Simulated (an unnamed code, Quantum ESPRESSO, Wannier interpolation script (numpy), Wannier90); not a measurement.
# NbRu: Hall conductivities by two programs, part 2 of 2

The same cell of NbRu goes through two programs. Which numbers are robust?

unnamed code, and Quantum ESPRESSO with Wannier90; PBE, plane waves, spinors with spin–orbit coupling; Wannier interpolation.

So far. Step 4 (Berry-phase sums): On the meshes from coarse to fine the spin Hall component z:xy at 300 K reads 55, 70 and 41 (hbar/e) S/cm. The last step changes it by about 69 %, so the sum is not converged. Step 5 (The state with spin–orbit coupling, Quantum ESPRESSO): The run, held to time reversal, converged; its Fermi energy lies at 21.93 eV on this program's zero.

### Step 9. Berry-phase sums

Level of this step: Wannier interpolation of PBE plane-wave DFT on spinors with spin-orbit coupling, PseudoDojo norm-conserving fully relativistic potentials; rigid bands, intrinsic parts (Wannier interpolation script (numpy)).

The same sums are made on Wannier90's model.

A script takes Wannier90's subspace and gauge as they are, with no iterations of its own, and reads the exact spin matrices. Pairs of states closer than 0.02 eV are damped in the spin and orbital sums (the key broadening serves the optics alone). Meshes are rounded to multiples of the Wannier mesh, and the results are averaged over the point group, which imposes its zeros and equalities. The key l_leaves_out drops the listed p shells from the orbital operator. 

The input, berry.in:

```
seed = w
model = wannier90
reduce_mesh = true
fermi_energy = 21.92564
temperature = 300
threads = 2
electrons = 13
meshes = 20 20 16  40 40 32  60 60 48
outer_window = 14.24 64.08
frozen_window = 14.24 24.93
l_leaves_out = 2 5  # p shells of the metals
broadening = 0.1
```

On the command line:

```sh
python berry.py berry.in
```

Output:

```text
Wannier interpolation of Berry-phase quantities

 bands 74, functions 36, k-points 100 (5 5 4), neighbours 6
 states in the outer window: 68 to 72; frozen: 16 to 22
 subspace: Omega_I = 31.9991 A^2 [...]; least singular value of the projections 4.49e-02; [...]; share on the trial orbitals 0.9728
 total spread 54.2808 A^2
   n      centre (A)                     spread (A^2)
   1    0.0000    0.0000    0.0000     2.3384
   2    0.0000    0.0000    0.0000     2.3384
   3    0.0000    0.0000    0.0000     2.3343
   4    0.0000    0.0000    0.0000     2.3343
   5    0.0000    0.0000    0.0000     2.3814
   6    0.0000    0.0000    0.0000     2.3814
[...]
sums are averaged over 32 operations of the point group (16 with time reversal)
 Fermi level of the model for 13 electrons at 300 K: 21.9217 eV (-4 meV from the typed one)
 model ready after 7 s

 anomalous Hall conductivity at the Fermi level (S/cm)
   mesh            T = 0: yz          zx          xy    |  T: yz          zx          xy       seconds   points summed
   20   20   16          0.0         0.0         0.0  |         0.0         0.0         0.0       8.4      6400
   40   40   32          0.0         0.0         0.0  |         0.0         0.0         0.0       9.6      7500
   60   60   48          0.0         0.0         0.0  |         0.0         0.0         0.0      24.5     19600
 mesh 20 20 16: spin Hall z:xy x:yz y:zx      95.2       1.1      81.4; orbital    3988.6    2702.8    2942.2; Nernst   0.000   0.000   0.000
 mesh 40 40 32: spin Hall z:xy x:yz y:zx      72.3      39.2      85.7; orbital    3957.9    2754.8    3156.2; Nernst   0.000   0.000   0.000
 mesh 60 60 48: spin Hall z:xy x:yz y:zx      62.3      63.0      93.4; orbital    3948.2    2741.7    3127.4; Nernst   0.000   0.000   0.000
 largest part removed by the averaging on the shifted mesh 20 20 16 (noise of model and mesh): ahc 0, shc 37, ohc 79

 at the Fermi level, T = 300 K: states below 13.000, density of states 2.337 /eV a cell
[...]
plasma energies xx yy zz (eV):    7.562    7.562    7.336
[...]
spin Hall conductivity ((hbar/e) S/cm); rows current, columns field
   x         0.0        0.0        0.0
             0.0        0.0       63.0
             0.0      -93.4        0.0
   y         0.0        0.0      -63.0
             0.0        0.0        0.0
            93.4        0.0        0.0
   z         0.0       62.3        0.0
           -62.3        0.0        0.0
             0.0        0.0        0.0
 orbital (atom-centred) Hall conductivity ((hbar/e) S/cm); rows current, columns field
   x         0.0        0.0        0.0
             0.0        0.0     2741.7
             0.0    -3127.4        0.0
   y         0.0        0.0    -2741.7
             0.0        0.0        0.0
          3127.4        0.0        0.0
   z         0.0     3948.2        0.0
         -3948.2        0.0        0.0
             0.0        0.0        0.0
[...]
done after 50 s
```

It took 50 s on 2 threads of Arm Neoverse V2, shared host; peak memory 0.45 GiB.

The model follows the run's bands within 1.5 eV of the Fermi energy to 25 meV r.m.s. and 158 meV at worst, inside the 50 and 400 meV that were set as limits.

On the meshes from coarse to fine the spin Hall component z:xy at 300 K reads 95, 72 and 62 (hbar/e) S/cm. The last step changes it by about 16 %, so the sum is not converged.

### Step 10. Side by side

Potentials: PAW in the unnamed code, norm-conserving in Quantum ESPRESSO. Cutoffs 420 and 966 eV, self-consistent meshes 7×7×6 and 7×7×6, smearing 0.05 and 0.05 eV.

```tsv
quantity	unnamed code	Quantum ESPRESSO
spin Hall conductivity ((hbar/e) S/cm)	41	62
miss along the path near the Fermi energy, r.m.s. (eV)	0.04101	0.0246
```

The runs together, line x:yz. Table of spin Hall conductivity, x:yz by shift of the Fermi energy, zero at the neutral filling; values in (hbar/e) S/cm:

```tsv
shift of the Fermi energy (eV)	unnamed code	Quantum ESPRESSO
-1.50	13.3	12.6
-1.35	51.3	49.2
-1.20	85.3	84.1
-1.05	184	182
-0.95	205	214
-0.80	345	447
-0.65	609	546
-0.50	281	269
-0.35	169	165
-0.20	109	113
-0.05	87.1	85.1
0.00	78.3	63
0.05	70.9	36.5
0.20	24.3	-6.4
0.35	-1.5	14.8
0.50	-235	-190
0.65	-128	-123
0.80	43.4	26.6
0.95	53.2	57.7
1.05	-17.6	19.6
1.20	-147	-143
1.35	-144	-169
1.50	89	-35.5
```

### Step 11. Summary of results

```yaml
spin_hall_conductivity_dft: 41 (hbar/e) S/cm
spin_hall_conductivity_quantum_espresso: 62 (hbar/e) S/cm
```

In words: The spin Hall conductivities, 41 and 62, differ by 34 % of the larger, which lies inside the last mesh step of the sums (28), so no difference between the programs is shown. In doubt for the unnamed code: the spin Hall value (not converged in the mesh). In doubt for Quantum ESPRESSO: the spin Hall value (not converged in the mesh). Over the scan the two curves (x:yz) lie furthest apart at a shift of 1.50 eV (89 against -35.5), which is 20 % of the larger curve's peak. Both models are summed by one script on like meshes, so this tests the states and the Wannier functions, not the sum. The spin operators differ too: projected for the unnamed code, exact for Quantum ESPRESSO. postw90, at 0 K, on coarse meshes and at the typed Fermi energy, gives a spin Hall component z:xy of 106 on 15×15×12; sums at 0 K on such meshes scatter, so these are rough checks. The orbital Hall values in the logs, 4415 and 3948, rest on different operators (the key l_leaves_out is set in one alone) and can't be compared. Only the intrinsic part is computed; wherever there are carriers, scattering adds side-jump and skew parts of either sign.

[Logs and program files are shortened in this print: banners, set-up blocks, solver, clock and traceback lines can be left out without a mark of their own.]

[Logs are printed without paths, hosts, clocks, repeated set-up lines and the standing remarks that a program may print on its own settings, such as how far it seeks lower states.]

[Hosts, paths, dates, database ids (printed as entryN), source tags and the programs' standing remarks are cut or masked in the printed files.]

[Where a cell is said to come from a database of computed structures, the database is the Materials Project.]

[Lattice constants of own cells that a recipe calls measured were typed without a cited source.]

[This study's Quantum ESPRESSO runs used version 7.5.]
